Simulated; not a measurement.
# CaAl2Ge2 with Si on a Ge site: unfolded bands, part 2 of 3

Wanted: the spectral function A(k,E) of CaAl2Ge2 with Si on a Ge site along the parent's path.

DFT, r2SCAN, plane-wave PAW, default files, scalar-relativistic.

So far. Step 2 (The host crystal): The DOS rests on a finite mesh, so a small value at the Fermi level is uncertain. At the Fermi level the DOS is 0.14 states/eV a cell, a small value.

### Step 4. Unfolding onto the small cell

The supercell folds the bands of 4 small cells together. Projecting each state on the small cell's wave vectors undoes that and gives the initial-state part of what angle-resolved photoemission maps, without matrix elements.

Input file input.yaml:

```yaml
crystal:
  lattice:
    - [-2.08795, 3.6164354837, -7.1767]
    - [-2.08795, 3.6164354837, 7.1767]
    - [8.3518, 0.0, 0.0]
  atoms:
    - { symbol: Ge, position: [0.7977982598, 0.5355614302, 0.33335969] }
    - { symbol: Ge, position: [0.2979584712, 0.0356519502, 0.3336104214] }
    - { symbol: Ge, position: [0.7978081228, 0.5350076639, 0.8331916224] }
    - { symbol: Ge, position: [0.2981839585, 0.0353834996, 0.8331916224] }
    - { symbol: Ge, position: [0.2022904639, 0.4645511564, 0.1666145325] }
    - { symbol: Ge, position: [0.7020633761, 0.9643240686, 0.1666145325] }
    - { symbol: Ge, position: [0.2022912631, 0.4644945403, 0.6667858034] }
    - { symbol: Si, position: [0.6999416907, 0.9666901351, 0.6666318258] }
    - { symbol: Ca, position: [-0.0007932009, -0.0003801892, -0.0011733901] }
    - { symbol: Ca, position: [0.5000631209, 0.4998383219, -9.85572e-05] }
    - { symbol: Ca, position: [-0.0007546687, -0.000219408, 0.5006360112] }
    - { symbol: Ca, position: [0.5008554191, 0.5013906798, 0.5006360112] }
    - { symbol: Al, position: [0.9806631606, 0.3526798897, 0.3333430503] }
    - { symbol: Al, position: [0.4819310953, 0.8533913811, 0.3353224764] }
    - { symbol: Al, position: [0.979045631, 0.3503015566, 0.8323194463] }
    - { symbol: Al, position: [0.4820178897, 0.8532738153, 0.8323194463] }
    - { symbol: Al, position: [0.0194620321, 0.6472497622, 0.1667281125] }
    - { symbol: Al, position: [0.5194783503, 0.1472660804, 0.1667281125] }
    - { symbol: Al, position: [0.0194800066, 0.6471342606, 0.6666142672] }
    - { symbol: Al, position: [0.5202155573, 0.1464094052, 0.6666249624] }
kpoints:
  mp_grid: { grid: [6, 6, 6] }
scf:
  occupations: { method: fermi_dirac, width: 0.05 }
  n_extra_bands: 22
hamiltonian:
  xc: r2scan
  pseudopotentials: { kind: paw }
output:
  forces: true
  stress: true
  dos:
    projected:
      site_lists:
        Ge: [0, 1, 2, 3, 4, 5, 6]
        Si: [7]
        Ca: [8, 9, 10, 11]
        Al: [12, 13, 14, 15, 16, 17, 18, 19]
    de: 0.05
    e_range: [-30, 12]
    method: { smearing: { sigma: 0.1, scheme: gaussian } }
  eigenstates:
    kpoints:
      - [0.0, 0.0, 0.0]
      - [0.0, 0.0, 0.1]
      - [0.0, 0.0, 0.2]
      - [0.0, 0.0, 0.3]
      - [0.0, 0.0, 0.4]
      - [0.0, 0.0, 0.5]
      # [... 36 more points ...]
      - [-0.2222225, -0.2222225, -0.27777833]
      - [-0.166667, -0.166667, -0.333334]
    e_range: [-9.0, 4.0]
    unfold: { supercell_matrix: [[0, 1, -1], [0, 1, 1], [2, 0, 0]] }
```

Run with:

```console
$ dft run input.yaml --threads 2 --pin off --max-ram 6144MiB --backend cpu --events-out ev --progress --plain --runs-dir out
```

Numbers of over 12 decimals in the logs are rounded to 6 here.

Log:

```text
[...]
Crystal: 20 atoms, lattice volume = 433.526 Å³
Basis set: ecut = 500 eV, 11023 PW (Γ), exchange–correlation on 256×256×256 points (64 copies of the dense FFT grid, shifted against one another)
Bands: 105, of which v1, the nominal top of the filled ones, is band 83 counted from 1 (82 counted from 0)
Symmetry: 2 space group operations
[...]
k-points: 68 of 216 (time reversal used)
[...]
SCF iter   1: F=—  HF=-42378.429244 eV  |F-HF|=—  |Δ(HF+E_count)|=         —  Δρ=5.66e-3  dr2=2.31e-1  dr2_τ=7.56e-2  ethr=1.77e-3  ⟨swp⟩=8.8  Hψ=32241  notcnv=0  defer=210
[...]
SCF iter   9: F=-42378.706386 eV  HF=-42378.706386 eV  |F-HF|=7.43e-8  |Δ(HF+E_count)|=   2.06e-7  Δρ=3.18e-6  dr2=9.73e-8  dr2_τ=1.01e-9  ethr=6.02e-11  ⟨swp⟩=13.4  Hψ=36200  notcnv=0
SCF 1 converged in 9 iterations: F = -42378.706386 eV  dr2 = 9.73e-8
[...]
SCF converged after 9 iterations
Free energy (F): -42378.706386 eV
[...]
Internal energy: -42378.694306 eV  (E = F + TS)
E sigma→0 (E₀):  -42378.700346 eV
Entropy (-TS):   -0.012080 eV (-0.604 meV/atom)
Fermi energy:    7.836104 eV
[...]
--- Forces (eV/Å), atoms counted from 1 ---
  atom   1  Ge     0.00077632     0.00044821     0.02032083
  atom   2  Ge    -0.00506332    -0.00292331     0.02426284
  atom   3  Ge    -0.00059866     0.00663296     0.02712454
  atom   4  Ge     0.00544498    -0.00383493     0.02712454
  atom   5  Ge     0.01432701    -0.01169658    -0.01930716
  atom   6  Ge    -0.00296603     0.01825584    -0.01930716
  atom   7  Ge    -0.01439270    -0.00830963    -0.01660766
  atom   8  Si     0.00283234     0.00163525     0.00050831
  atom   9  Ca     0.02948248     0.01702172    -0.02756582
  atom  10  Ca    -0.00145670    -0.00084102    -0.00353009
  atom  11  Ca    -0.02973063     0.01871619    -0.02205791
  atom  12  Ca     0.00134338    -0.03510558    -0.02205791
  atom  13  Al     0.00124535     0.00071900    -0.00391553
  atom  14  Al    -0.02188738    -0.01263668     0.02043872
  atom  15  Al    -0.00116265     0.02598033     0.01505085
  atom  16  Al     0.02191830    -0.01399705     0.01505085
  atom  17  Al    -0.00921098     0.01444028    -0.00599208
  atom  18  Al     0.00790016    -0.01519708    -0.00599208
  atom  19  Al     0.00909312     0.00524992    -0.01775548
  atom  20  Al    -0.00790145    -0.00456191     0.01393127
  max |Σ_I F_I| component: 2.76e-4 eV/Å
--- Stress (GPa, compression-positive) ---
       -0.551924      -0.000354       0.000445
       -0.000354      -0.551515       0.000257
        0.000445       0.000257      -0.607248
  P = ⅓ Tr σ = -0.5702 GPa (-5.702 kbar)
--- Band table (eV; the first three rows and the last of 68) ---
  k-point 0: bands = [... 79 lower, 6.6040, 7.6905, 7.7954, 7.9886, 7.9888, 8.3810, 8.4737, 8.5575, ... 18 higher]
  k-point 1: bands = [... 79 lower, 6.4972, 7.2938, 7.7334, 7.7940, 7.8822, 8.7519, 8.7634, 8.9226, ... 18 higher]
  k-point 2: bands = [... 79 lower, 6.4147, 6.6716, 7.3928, 7.4607, 8.1344, 8.9911, 9.0045, 9.0566, ... 18 higher]
  k-point 67: bands = [... 79 lower, 6.0284, 6.0330, 6.9440, 6.9797, 8.7427, 8.8421, 9.6134, 9.6837, ... 18 higher]
```

Wall time 13 min (2 threads of Arm Neoverse V1, shared host); peak memory 3.7 GiB.

This step gave:

```yaml
pressure: -0.5702 GPa
share_of_occupied_states_in_no_projected_shell: 0.0085 of the occupied states in the window
dos_at_the_fermi_level: 1.492 states/eV/cell
```

A(k,E), total over k along the path and E. Zero: Fermi level.

Ten even steps from '0' (0.01 eV⁻¹) to '9' (5.59 eV⁻¹), each cell a mean:
```
987542222334446798213533322221
533322322202433356665221122100
331000002121023432121023122222
222000000000000121002222323432
210210010000000022221012343000
530012210000000255200000000000
234100000000002323442100000000
011321000000022201233122221000
422022220000121134534212333221
123212112102212220112541001224
010222322463112100022123332210
001111232212121000000102222122
001022111000211000000110000101
000100001101211000022231000021
000222000122231000100011000001
112111222222111111000001100011
110011011232100010000001222334
000001221000000000000000122110
000000000000000000000000000000
000000000000000000000000000000
000000000000000000000000000000
000000000000100000000000000000
```
Columns: k along the path (Å⁻¹) from 0 to 4.18 (not evenly spaced); rows upwards: E (eV) from -8.7 to 3.02.

Peaks of A(k,E) at the labelled points: for each region the eleven nearest the zero at most, each over 6 % of that point's highest, and the highest may be left out; weight and spread sum the levels within three half widths or 0.3 eV, so near peaks share levels. Peaks of the spectral function:

| point | weight on | E (eV) | A (1/eV) | weight near the peak | rms spread of levels (eV) |
| --- | --- | --- | --- | --- | --- |
| Γ | total | -5.58 | 2.09 | 1 | 0.037 |
| Γ | total | -1.56 | 4.265 | 1.999 | 0.03 |
| Γ | total | 0.14 | 4.87 | 2.995 | 0.141 |
| Γ | total | 0.84 | 2.461 | 1.001 | 0.042 |
| Γ | total | 1.64 | 2.495 | 1.005 | 0.038 |
| Γ | total | 2.38 | 4.835 | 3.013 | 0.184 |
| Γ | total | 3.02 | 8.634 | 4.988 | 0.124 |
| M | total | -8.66 | 0.567 | 0.259 | 0 |
| M | total | -6.22 | 2.142 | 0.999 | 0.021 |
| M | total | -5.14 | 2.173 | 0.994 | 0.033 |
| M | total | -3.32 | 2.344 | 0.998 | 0 |
| M | total | -2.74 | 2.625 | 1.998 | 0.175 |
| M | total | -2.4 | 2.577 | 1.998 | 0.175 |
| M | total | -1.44 | 2.215 | 1.003 | 0.025 |
| M | total | -0.04 | 2.154 | 0.994 | 0.018 |
| M | total | 2.28 | 2.412 | 1.885 | 0.17 |
| M | total | 2.6 | 2.295 | 2.008 | 0.194 |
| K | total | -5.58 | 4.171 | 1.991 | 0.028 |
| K | total | -4.76 | 2.263 | 1.003 | 0.028 |
| K | total | -2.66 | 6.102 | 2.996 | 0.034 |
| K | total | 1.74 | 2.102 | 1.002 | 0.07 |
| A | total | -4.14 | 2.153 | 0.995 | 0 |
| A | total | -2.56 | 2.217 | 1.003 | 0.021 |
| A | total | -1.24 | 4.39 | 1.997 | 0.031 |
| A | total | -0.56 | 4.488 | 1.995 | 0 |
| A | total | 0.6 | 2.25 | 0.997 | 0.024 |
| A | total | 2.14 | 6.047 | 2.984 | 0.057 |
| L | total | -6.24 | 2.273 | 1 | 0.02 |
| L | total | -5.74 | 2.301 | 0.993 | 0 |
| L | total | -2.8 | 4.049 | 1.999 | 0.041 |
| L | total | -1.28 | 3.908 | 1.998 | 0.051 |
| L | total | 0.66 | 3.586 | 1.988 | 0.07 |
| L | total | 1.5 | 2.351 | 0.989 | 0 |
| L | total | 2.26 | 2.172 | 1.015 | 0.079 |
| L | total | 2.96 | 2.238 | 1.007 | 0.043 |
| H | total | -5.78 | 4.137 | 1.993 | 0.027 |
| H | total | -4.5 | 2.216 | 1.006 | 0.037 |
| H | total | -3.3 | 2.226 | 1.001 | 0.012 |
| H | total | -1.96 | 4.279 | 1.997 | 0.016 |
| H | total | 1.48 | 4.155 | 1.992 | 0.036 |

The DOS has structure finer than the step of the table below, so its rows give means over 1 eV, whole bins alone (the curve runs from -26.4 to 2.73 eV). Peaks (eV: height): total -24.6: 305, -23.2: 105; Ge 4p -5.1: 4.11, -2.7: 6.46, -2.2: 6.96, -1.5: 9.78; Al 3p -9.1: 4.28, -3.0: 4.72, 1.5: 4.06, 2.2: 3.94; Ge 4s -9.9: 4.13, -9.5: 4.04, -9.1: 8.16, -4.7: 1.39; Al 3s -5.9: 3.03, -5.6: 2.44, -5.1: 2.03, 1.5: 3.05.

* holds the states left over by the projection beside any projected weight of its own. The DOS by E, zero at the Fermi level; means over each step; 7 of 12 lines; values in states/eV/cell:

| E (eV) | total | Ge 4p | Al 3p | Ge 4s | Al 3s | Si 3p | Ca 3d* |
| --- | --- | --- | --- | --- | --- | --- | --- |
| -25 | 43.7 | 8.3e-4 | 0.0200 | 8.9e-5 | 0.00868 | 1.1e-4 | 0 |
| -24 | 26.3 | 6.1e-4 | 0.0115 | 7.9e-5 | 0.00436 | 8.6e-5 | 0 |
| -23 | 24.0 | 0.155 | 0.0712 | 0.0191 | 0.00547 | 0.0200 | 0 |
| -22 | 0 | 0 | 0 | 0 | 0 | 0 | 0 |
| -21 | 0 | 0 | 0 | 0 | 0 | 0 | 0 |
| -20 | 0 | 0 | 0 | 0 | 0 | 0 | 0 |
| -19 | 0 | 0 | 0 | 0 | 0 | 0 | 0 |
| -18 | 0 | 0 | 0 | 0 | 0 | 0 | 0 |
| -17 | 0 | 0 | 0 | 0 | 0 | 0 | 0 |
| -16 | 0 | 0 | 0 | 0 | 0 | 0 | 0 |
| -15 | 0 | 0 | 0 | 0 | 0 | 0 | 0 |
| -14 | 0 | 0 | 0 | 0 | 0 | 0 | 0 |
| -13 | 0 | 0 | 0 | 0 | 0 | 0 | 0 |
| -12 | 0.169 | 0.00823 | 0.00826 | 0.0632 | 0.0595 | 0.00106 | 4.2e-4 |
| -11 | 3.01 | 0.200 | 0.481 | 1.16 | 0.866 | 0.0261 | 0.00934 |
| -10 | 5.64 | 0.261 | 1.55 | 2.58 | 0.864 | 0.0389 | 0.0213 |
| -9 | 7.11 | 0.0860 | 2.31 | 3.57 | 0.246 | 0.0138 | 0.0388 |
| -8 | 0.0643 | 7.3e-4 | 0.0221 | 0.0172 | 0.00180 | 1.8e-4 | 4.1e-4 |
| -7 | 4.6e-4 | 1.9e-4 | 6.8e-5 | 1.6e-5 | 1.4e-4 | 3.6e-5 | 0 |
| -6 | 5.34 | 2.25 | 0.645 | 0.192 | 1.75 | 0.342 | 0.0434 |
| -5 | 7.66 | 3.18 | 1.06 | 0.996 | 1.47 | 0.458 | 0.0859 |
| -4 | 5.08 | 2.06 | 1.68 | 0.341 | 0.435 | 0.312 | 0.0569 |
| -3 | 10.8 | 5.16 | 3.83 | 0.300 | 0.366 | 0.753 | 0.188 |
| -2 | 10.5 | 6.01 | 2.45 | 0.238 | 0.218 | 0.870 | 0.409 |
| -1 | 7.66 | 5.19 | 1.07 | 0.0936 | 0.0691 | 0.677 | 0.419 |
| 0 | 1.67 | 0.747 | 0.310 | 0.0725 | 0.199 | 0.0968 | 0.231 |
| 1 | 6.09 | 0.573 | 1.86 | 0.406 | 1.35 | 0.0842 | 1.62 |
| 2 | 11.9 | 1.67 | 3.28 | 0.566 | 1.71 | 0.252 | 3.81 |

Simulated valence spectra by photon energy, shown to 13 eV, since a deeper line would dwarf them at some energies; the 100 % can be that line's tail at the edge; this run's widths, added to any smearing of the DOS itself: Gaussian 0.2 eV, Lorentzian 0.1 eV plus 0.05 an eV of depth. Table of intensity by binding energy, zero at the Fermi level; values in % of the maximum within 13 eV:

| binding energy (eV) | 21.2 eV | 100 eV | 1253.6 eV | 1486.7 eV | 8047.8 eV |
| --- | --- | --- | --- | --- | --- |
| -1.0 | 1.06 | 5.28 | 3.11 | 2.86 | 0.901 |
| -0.5 | 1.77 | 6.15 | 3.89 | 3.62 | 1.25 |
| 0.0 | 9.43 | 14.1 | 10.5 | 10.3 | 4.38 |
| 0.5 | 33.1 | 33.4 | 31.8 | 31.6 | 13.4 |
| 1.0 | 59.7 | 58.4 | 57.6 | 57.4 | 25.0 |
| 1.5 | 99.1 | 99.2 | 99.2 | 99.2 | 44.8 |
| 2.0 | 69.0 | 80.3 | 75.5 | 75.3 | 35.5 |
| 2.5 | 54.0 | 71.0 | 64.5 | 64.3 | 30.4 |
| 3.0 | 59.3 | 83.9 | 75.2 | 74.9 | 36.2 |
| 3.5 | 33.9 | 53.0 | 47.8 | 47.6 | 23.4 |
| 4.0 | 25.7 | 47.0 | 43.4 | 43.4 | 24.5 |
| 4.5 | 30.1 | 56.8 | 59.9 | 60.7 | 40.7 |
| 5.0 | 34.8 | 63.1 | 71.5 | 72.6 | 48.2 |
| 5.5 | 32.7 | 59.5 | 65.5 | 66.1 | 39.8 |
| 6.0 | 26.5 | 50.8 | 51.9 | 51.9 | 27.6 |
| 6.5 | 7.73 | 21.7 | 19.0 | 18.7 | 10.0 |
| 7.0 | 2.70 | 14.8 | 11.1 | 10.7 | 6.23 |
| 7.5 | 1.75 | 15.2 | 11.3 | 11.0 | 7.42 |
| 8.0 | 1.76 | 19.8 | 16.3 | 16.3 | 13.2 |
| 8.5 | 3.71 | 42.2 | 41.0 | 42.3 | 40.4 |
| 9.0 | 5.57 | 70.8 | 81.1 | 85.4 | 94.1 |
| 9.5 | 5.93 | 68.6 | 78.8 | 82.9 | 90.3 |
| 10.0 | 5.85 | 59.0 | 64.7 | 67.5 | 69.8 |
| 10.5 | 4.70 | 46.5 | 47.7 | 49.2 | 47.5 |
| 11.0 | 3.29 | 39.9 | 39.0 | 39.9 | 36.2 |
| 11.5 | - | 30.8 | 26.8 | 26.8 | 22.0 |
| 12.0 | - | 22.8 | 15.3 | 14.5 | 8.91 |
| 12.5 | - | 21.3 | 12.2 | 11.1 | 4.89 |

Maxima picked by a test of local sharpness, so broad peaks and shoulders can be missing; peaks within 0.45 eV of a curve's cut are left out. Valence peaks, by row:

| photon energy (eV) | binding energy (eV) | height (% of the maximum within 13 eV) | main shell | its share (%) |
| --- | --- | --- | --- | --- |
| 21.2 | 9.75 | 6.166 | Ge 4p | 33 |
| 21.2 | 5.1 | 35.15 | Ge 4p | 77.1 |
| 21.2 | 2.8 | 62.96 | Ge 4p | 76.44 |
| 21.2 | 1.5 | 100 | Ge 4p | 71.64 |
| 100 | 24.5 | 5350 | Ge 3d | 97.92 |
| 100 | 9.1 | 72.57 | Ge 4s | 45.84 |
| 100 | 5.1 | 63.59 | Al 3s | 25.73 |
| 100 | 2.85 | 86.85 | Al 3p | 36.63 |
| 100 | 2.15 | 81.26 | Al 3p | 27.95 |
| 100 | 1.5 | 100 | Ca 3d* | 28.18 |
| 1254 | 24.5 | 2266 | Ge 3d | 96.2 |
| 1254 | 9.15 | 84.89 | Ge 4s | 78.94 |
| 1254 | 5.1 | 72.1 | Ge 4p | 43.39 |
| 1254 | 2.85 | 77.95 | Ge 4p | 71.11 |
| 1254 | 1.5 | 100 | Ge 4p | 82.68 |
| 1487 | 24.5 | 1898 | Ge 3d | 95.81 |
| 1487 | 9.15 | 89.52 | Ge 4s | 81.2 |
| 1487 | 5.1 | 73.15 | Ge 4p | 43.25 |
| 1487 | 2.85 | 77.7 | Ge 4p | 72.13 |
| 1487 | 1.5 | 100 | Ge 4p | 83.6 |
| 8048 | 24.5 | 140.9 | Ge 3d | 88.62 |
| 8048 | 23.35 | 105.6 | Ca 3p | 69.5 |
| 8048 | 9.15 | 100 | Ge 4s | 93.61 |
| 8048 | 5 | 48.29 | Ge 4s | 51.23 |
| 8048 | 2.85 | 37.62 | Ge 4p | 63.64 |
| 8048 | 1.5 | 45.17 | Ge 4p | 79.07 |

[end of part 2 of 3]

[Logs are printed without paths, hosts, clocks, repeated set-up lines and the standing remarks that a program may print on its own settings, such as how far it seeks lower states.]

[Hosts, paths, dates, database ids (printed as entryN), source tags and the programs' standing remarks are cut or masked in the printed files.]

[Maps of the electrostatic potential energy from the program leave out the sawtooth potential of an applied field or a dipole correction, so their vacuum need not be flat; work functions include it.]
